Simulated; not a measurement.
Entries from a set of simulations; values are calculated unless marked as measured.

## Quasi-harmonic thermodynamics of BaS (Fm-3m)

Symmetry: Fm-3m, No. 225, cubic system. The conventional cell has a = 6.359 Å, b = 6.359 Å, c = 6.359 Å, α = 90.00°, β = 90.00°, γ = 90.00°. Ba has 6 S at 3.18 Å nearest. Nearest to S lie 6 Ba at 3.18 Å. Farther neighbours and most contacts between anions are not listed.

```
method                                           : DFT PBE+D3(BJ), scalar-relativistic, plane waves, PAW
program                                          : unnamed code
settings of one run                              : cutoff 487.2 eV, 8×8×8 k-mesh, fixed occupations, highest temperature 800 K, 4×4×4 q-mesh
cost                                             : 5 runs, 11 min in all on 4 threads of Arm Neoverse V2, shared host (the runs of this entry)
notes                                            : In doubt: the dispersion correction can have small steps in the geometry for these elements (in some of the runs), which bears on fits and elastic values. The program’s warnings: thermal expansion settings.
settings of these figures                        : PBE+D3(BJ), 487.2 eV, k 8×8×8, q 4×4×4
volume expansion coefficient at 298 K            : 42.25 1e-6/K
C_P at 298 K                                     : 24.48 J/mol-atom/K
entropy at 298 K                                 : 40.03 J/mol-atom/K
Grüneisen parameter at 298 K                     : 1.429
volume at 298 K                                  : 32.57 Å³/atom
principal linear expansion coefficients at 298 K : 14.08, 14.08, 14.08 1e-6/K
```

Near room temperature BaS expands by 42.2 × 10⁻⁶/K in volume by PBE+D3(BJ), with C_P = 24.5 J/(mol K) per mole of atoms and B_T = 41.5 GPa. C_P at room temperature is 98 % of the classical 3R an atom.

[Logs are printed without paths, hosts, clocks, repeated set-up lines and the standing remarks that a program may print on its own settings, such as how far it seeks lower states.]

[Hosts, paths, dates, database ids (printed as entryN), source tags and the programs' standing remarks are cut or masked in the printed files.]

[A step with changed settings may run another functional than the one named; its input shows which.]
